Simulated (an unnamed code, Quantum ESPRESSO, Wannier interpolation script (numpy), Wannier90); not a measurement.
# Spin Hall response of TiMo, part 2 of 3

Aim: the intrinsic spin Hall conductivity of TiMo and its change with filling.

Quantum ESPRESSO and Wannier90; PBE, plane waves, spinors with spin–orbit coupling; Wannier interpolation.

So far. Step 2 (Self-consistent run): The run, held to time reversal, converged; its Fermi energy lies at 17.39 eV on this program's zero.

## Step 7: Check of the interpolation

Level of this step: PBE plane-wave DFT on spinors with spin-orbit coupling, PseudoDojo norm-conserving fully relativistic potentials; Wannier interpolation (Wannier90).

Before any sum the model is held against the path.

w.win reads:

```
(the same file with)
geninterp = true
```

On the command line:

```bash
> OMP_NUM_THREADS=1 postw90.x w > geninterp.out
```

What it wrote:

```text
[excerpt: banners, tables of k-points and intermediate centres left out]
                                    SYSTEM
                                    ------
                              Lattice Vectors (Ang)
                    a_1     1.593572  -2.360423   0.000000
                    a_2     1.593572   2.360423   0.000000
                    a_3     0.000000   0.000000   4.250722
                   Unit Cell Volume:      31.97821  (Ang^3)
                        Reciprocal-Space Vectors (Ang^-1)
                    b_1     1.971416  -1.330945   0.000000
                    b_2     1.971416   1.330945  -0.000000
                    b_3    -0.000000   0.000000   1.478146
 *----------------------------------------------------------------------------*
 |   Site       Fractional Coordinate          Cartesian Coordinate (Ang)     |
 +----------------------------------------------------------------------------+
 | ti   1   0.50000   0.50000   0.50000   |    1.59357   0.00000   2.12536    |
 | mo   1   0.00000   0.00000   0.00000   |    0.00000   0.00000   0.00000    |
 *----------------------------------------------------------------------------*
 *-------------------------------- POSTW90 -----------------------------------*
 |  Number of Wannier Functions               :                36             |
 |  Number of electrons per state             :                 1             |
 |  Scissor shift applied to conduction bands :             0.000             |
 |  Number of valence bands                   :       not defined             |
 |  Fermi energy (eV)                         :             0.000             |
 |  Output verbosity (1=low, 5=high)          :                 1             |
 |  Timing Level (1=low, 5=high)              :                 1             |
[... cut ...]
 *----------------------------------------------------------------------------*
 *------------------------Generic Band Interpolation--------------------------*
 |  Compute Properties at given k-points      :                 T             |
 |  Calculate band gradients                  :                 F             |
 |  Write data into a single file             :                 T             |
 *----------------------------------------------------------------------------*
 *---------------------------------- K-MESH ----------------------------------*
 +----------------------------------------------------------------------------+
 |                    Distance to Nearest-Neighbour Shells                    |
 |                    ------------------------------------                    |
 |          Shell             Distance (Ang^-1)          Multiplicity         |
 |          -----             -----------------          ------------         |
 +----------------------------------------------------------------------------+
 | The b-vectors are chosen automatically                                     |
 | The following shells are used:                       1,  2,  3             |
 +----------------------------------------------------------------------------+
 |                        Shell   # Nearest-Neighbours                        |
 |                        -----   --------------------                        |
 |                          1               4                                 |
 |                          2               2                                 |
 |                          3               2                                 |
 +----------------------------------------------------------------------------+
 | Completeness relation is fully satisfied [Eq. (B1), PRB 56, 12847 (1997)]  |
 +----------------------------------------------------------------------------+
 |                  b_k Vectors (Ang^-1) and Weights (Ang^2)                  |
 |                  ----------------------------------------                  |
 |            No.         b_k(x)      b_k(y)      b_k(z)        w_b           |
 |            ---        --------------------------------     --------        |
 +----------------------------------------------------------------------------+
 |                           b_k Directions (Ang^-1)                          |
 |                           -----------------------                          |
 |            No.           x           y           z                         |
 |            ---        --------------------------------                     |
 +----------------------------------------------------------------------------+
 Reading restart information from file w.chk :
 written on   at 01:11:24 ... done
 *---------------------------------------------------------------------------*
 |                      Generic Band Interpolation routines                  |
 *---------------------------------------------------------------------------*
 |                                All done.                                  |
 *---------------------------------------------------------------------------*
 *===========================================================================*
 *===========================================================================*
 All done: postw90 exiting
```

Hardware: 1 MPI rank of Arm Neoverse V1, shared host.

Wannier model against the run's bands. Electronic bands along the path, in eV, zero at the Fermi level; # counts the bands kept:

```
  point     #7     #8     #9    #10   #11   #12   #13   #14
      Γ  -0.49  -0.49  -0.05  -0.05  1.06  1.06  2.29  2.29
halfway  -1.24  -1.24  -0.89  -0.89  0.27  0.27  1.69  1.69
      Y  -1.89  -1.89   1.06   1.06  3.33  3.33  3.75  3.75
halfway  -1.88  -1.88   0.42   0.42  3.07  3.07  3.38  3.38
     C0  -1.80  -1.80  -0.66  -0.66  1.99  1.99  2.84  2.84
halfway  -1.33  -1.33  -0.28  -0.28  0.11  0.11  1.62  1.62
     Σ0  -1.80  -1.80  -0.66  -0.66  1.99  1.99  2.84  2.84
halfway  -0.75  -0.75   0.24   0.24  0.67  0.67  0.72  0.72
      Γ  -0.49  -0.49  -0.05  -0.05  1.06  1.06  2.29  2.29
halfway   0.11   0.11   0.16   0.16  0.73  0.73  1.01  1.01
      Z  -0.46  -0.46   0.35   0.35  0.88  0.88  1.15  1.15
```

The same for DFT:

```
point     #7     #8     #9    #10   #11   #12   #13   #14
    Γ  -0.49  -0.49  -0.05  -0.05  1.06  1.06  2.29  2.29
    Y  -1.88  -1.88   0.93   0.93  3.21  3.21  3.64  3.64
   C0  -1.80  -1.80  -0.61  -0.61  1.99  1.99  2.79  2.79
   Σ0  -1.80  -1.80  -0.61  -0.61  1.99  1.99  2.79  2.79
    Γ  -0.49  -0.49  -0.05  -0.05  1.06  1.06  2.29  2.29
    Z  -0.41  -0.41   0.35   0.35  0.85  0.85  1.15  1.15
```

Numbers from this step:

| Property | Result |
| --- | --- |
| miss along the path near the Fermi energy, r.m.s. | 0.0291 eV |
| miss along the path near the Fermi energy, largest | 0.124 eV |

## Step 8: Berry-phase sums

Now the model is summed over the zone. Several meshes show the convergence; the finer ones use the symmetry of the state to skip equivalent points.

A script takes Wannier90's subspace and gauge as they are, with no iterations of its own, and reads the exact spin matrices. Pairs of states closer than 0.02 eV are damped in the spin and orbital sums (the key broadening serves the optics alone). Meshes are rounded to multiples of the Wannier mesh, and the results are averaged over the point group, which imposes its zeros and equalities. The key l_leaves_out drops the listed p shells from the orbital operator. 

berry.in reads:

```
seed = w
model = wannier90
reduce_mesh = true
fermi_energy = 17.38917
temperature = 300
threads = 4
electrons = 10
meshes = 20 20 12  45 45 27  70 70 42
outer_window = 10.85 59.53
frozen_window = 10.85 20.39
l_leaves_out = 2 5  # p shells of the metals
broadening = 0.2
```

On the command line:

```bash
> python berry.py berry.in
```

What it wrote:

```text
Wannier interpolation of Berry-phase quantities

 bands 74, functions 36, k-points 75 (5 5 3), neighbours 8
 states in the outer window: 68 to 72; frozen: 12 to 22
 subspace: Omega_I = 29.6814 A^2 [...]; least singular value of the projections 7.82e-02; [...]; share on the trial orbitals 0.9838
 total spread 50.5521 A^2
   n      centre (A)                     spread (A^2)
   1    1.5936    0.0000    2.1254     1.9661
   2    1.5936    0.0000    2.1254     1.9661
   3    1.5936    0.0000    2.1254     2.0231
   4    1.5936    0.0000    2.1254     2.0231
   5    1.5936    0.0000    2.1254     1.9737
   6    1.5936    0.0000    2.1254     1.9737
[...]
sums are averaged over 16 operations of the point group (8 with time reversal)
 Fermi level of the model for 10 electrons at 300 K: 17.3602 eV (-29 meV from the typed one)
 model ready after 6 s

 anomalous Hall conductivity at the Fermi level (S/cm)
   mesh            T = 0: yz          zx          xy    |  T: yz          zx          xy       seconds   points summed
   20   20   12          0.0         0.0         0.0  |         0.0         0.0         0.0       4.0      4800
   45   45   27          0.0         0.0         0.0  |         0.0         0.0         0.0       7.8      9375
   70   70   42          0.0         0.0         0.0  |         0.0         0.0         0.0      26.6     34200
 mesh 20 20 12: spin Hall z:xy x:yz y:zx     -75.2      60.0    -379.8; orbital    3376.9    4055.6    2585.1; Nernst   0.000   0.000   0.000
 mesh 45 45 27: spin Hall z:xy x:yz y:zx     -76.8     102.8    -349.1; orbital    3344.0    4019.1    2655.2; Nernst   0.000   0.000   0.000
 mesh 70 70 42: spin Hall z:xy x:yz y:zx     -73.9     110.5    -335.8; orbital    3354.7    4023.1    2668.1; Nernst   0.000   0.000   0.000
 largest part removed by the averaging on the shifted mesh 20 20 12 (noise of model and mesh): ahc 0, shc 22, ohc 63

 at the Fermi level, T = 300 K: states below 10.001, density of states 2.261 /eV a cell
[...]
plasma energies xx yy zz (eV):    6.923    6.951    6.609
[...]
spin Hall conductivity ((hbar/e) S/cm); rows current, columns field
   x         0.0        0.0        0.0
             0.0        0.0      110.5
             0.0     -107.5        0.0
   y         0.0        0.0      342.2
             0.0        0.0        0.0
          -335.8        0.0        0.0
   z         0.0      -73.9        0.0
            74.1        0.0        0.0
             0.0        0.0        0.0
 orbital (atom-centred) Hall conductivity ((hbar/e) S/cm); rows current, columns field
   x         0.0        0.0        0.0
             0.0        0.0     4023.1
             0.0    -3499.7        0.0
   y         0.0        0.0    -3843.9
             0.0        0.0        0.0
          2668.1        0.0        0.0
   z         0.0     3354.7        0.0
         -4741.5        0.0        0.0
             0.0        0.0        0.0
[...]
done after 45 s
```

The job ended after 45 s (4 threads; peak memory 0.4 GiB).

Counting electrons on the dense mesh moves the Fermi energy by -29 meV from the typed one; the mesh and smearing of the self-consistent run and the miss of the model all enter. All sums of the script use the moved value.

The model follows the run's bands within 1.5 eV of the Fermi energy to 29 meV r.m.s. and 124 meV at worst, inside the 50 and 400 meV that were set as limits.

On the meshes from coarse to fine the spin Hall component z:xy at 300 K reads -75, -77 and -74 (hbar/e) S/cm. The last step changes it by about 4 %.

T = 300 K, mesh [70, 70, 42]. Spin Hall conductivity against shift of the Fermi energy, zero at the neutral filling; values in (hbar/e) S/cm:

```
shift of the Fermi energy (eV)   z:xy   x:yz   y:zx
                         -1.50   -195  -28.1   -208
                         -1.35   -227    217   -111
                         -1.20   -224   50.7   -1.8
                         -1.05   -202  -61.8   94.9
                         -0.95  -76.9   -150    138
                         -0.80   -246   -323    276
                         -0.65   -452   -476    128
                         -0.50   -390   -222    264
                         -0.35   -239   48.7   49.4
                         -0.20   -201   29.9  -40.5
                         -0.05  -85.8    118   -274
                          0.00  -73.9    110   -336
                          0.05  -72.7   70.7   -333
                          0.20  -86.5  -35.8   -284
                          0.35  -81.8  -99.4   -387
                          0.50   -114   -132   -496
                          0.65   -307   -393   -365
                          0.80   -328   -352   -203
                          0.95   -441   -243   -194
                          1.05   -220   -282   -322
                          1.20   -141   -274   -330
                          1.35   -156   -198   -254
                          1.50   -221   -171   -242
```

The orbital current is built from atom-centred L of d and f shells and p of p-block atoms; its size, and at times its sign, hang on that choice and on the model.

T = 300 K, mesh [70, 70, 42]. Orbital Hall conductivity against shift of the Fermi energy, zero at the neutral filling; values in (hbar/e) S/cm:

```
shift of the Fermi energy (eV)  z:xy  x:yz  y:zx
                         -1.50  2976  2208  3759
                         -1.40  2747  2364  3738
                         -1.35  2569  2391  3924
                         -1.25  2210  2205  4288
                         -1.20  2049  1959  4280
                         -1.10  2150  1531  3736
                         -1.00  2544  1367  3745
                         -0.95  2841  1277  3915
                         -0.85  3376  1372  3564
                         -0.75  3393  1912  2864
                         -0.70  3371  2139  2633
                         -0.60  3454  2553  2410
                         -0.55  3508  2782  2258
                         -0.45  3557  3301  1907
                         -0.35  3492  3686  1902
                         -0.30  3437  3797  1972
                         -0.20  3344  3929  2171
                         -0.10  3318  3984  2408
                         -0.05  3331  4006  2533
                          0.00  3355  4023  2668
                          0.05  3389  4050  2831
                          0.10  3415  4103  3018
                          0.20  3434  4262  3354
                          0.30  3475  4327  3763
                          0.35  3491  4350  3973
                          0.45  3521  4326  4325
                          0.55  3563  4210  4391
                          0.60  3578  4239  4540
                          0.70  3622  4493  4820
                          0.75  3678  4565  4894
                          0.85  3867  4451  4940
                          0.95  4011  4220  4942
                          1.00  3982  4025  4947
                          1.10  4051  3568  4991
                          1.20  4234  3161  5223
                          1.25  4308  2989  5250
                          1.35  4410  2805  5029
                          1.40  4454  2768  4910
                          1.50  4543  2704  4706
```

[end of part 2 of 3]

[Logs and program files are shortened in this print: banners, set-up blocks, solver, clock and traceback lines can be left out without a mark of their own.]

[Logs are printed without paths, hosts, clocks, repeated set-up lines and the standing remarks that a program may print on its own settings, such as how far it seeks lower states.]

[Hosts, paths, dates, database ids (printed as entryN), source tags and the programs' standing remarks are cut or masked in the printed files.]

[Where a cell is said to come from a database of computed structures, the database is the Materials Project.]

[Lattice constants of own cells that a recipe calls measured were typed without a cited source.]

[This study's Quantum ESPRESSO runs used version 7.5.]
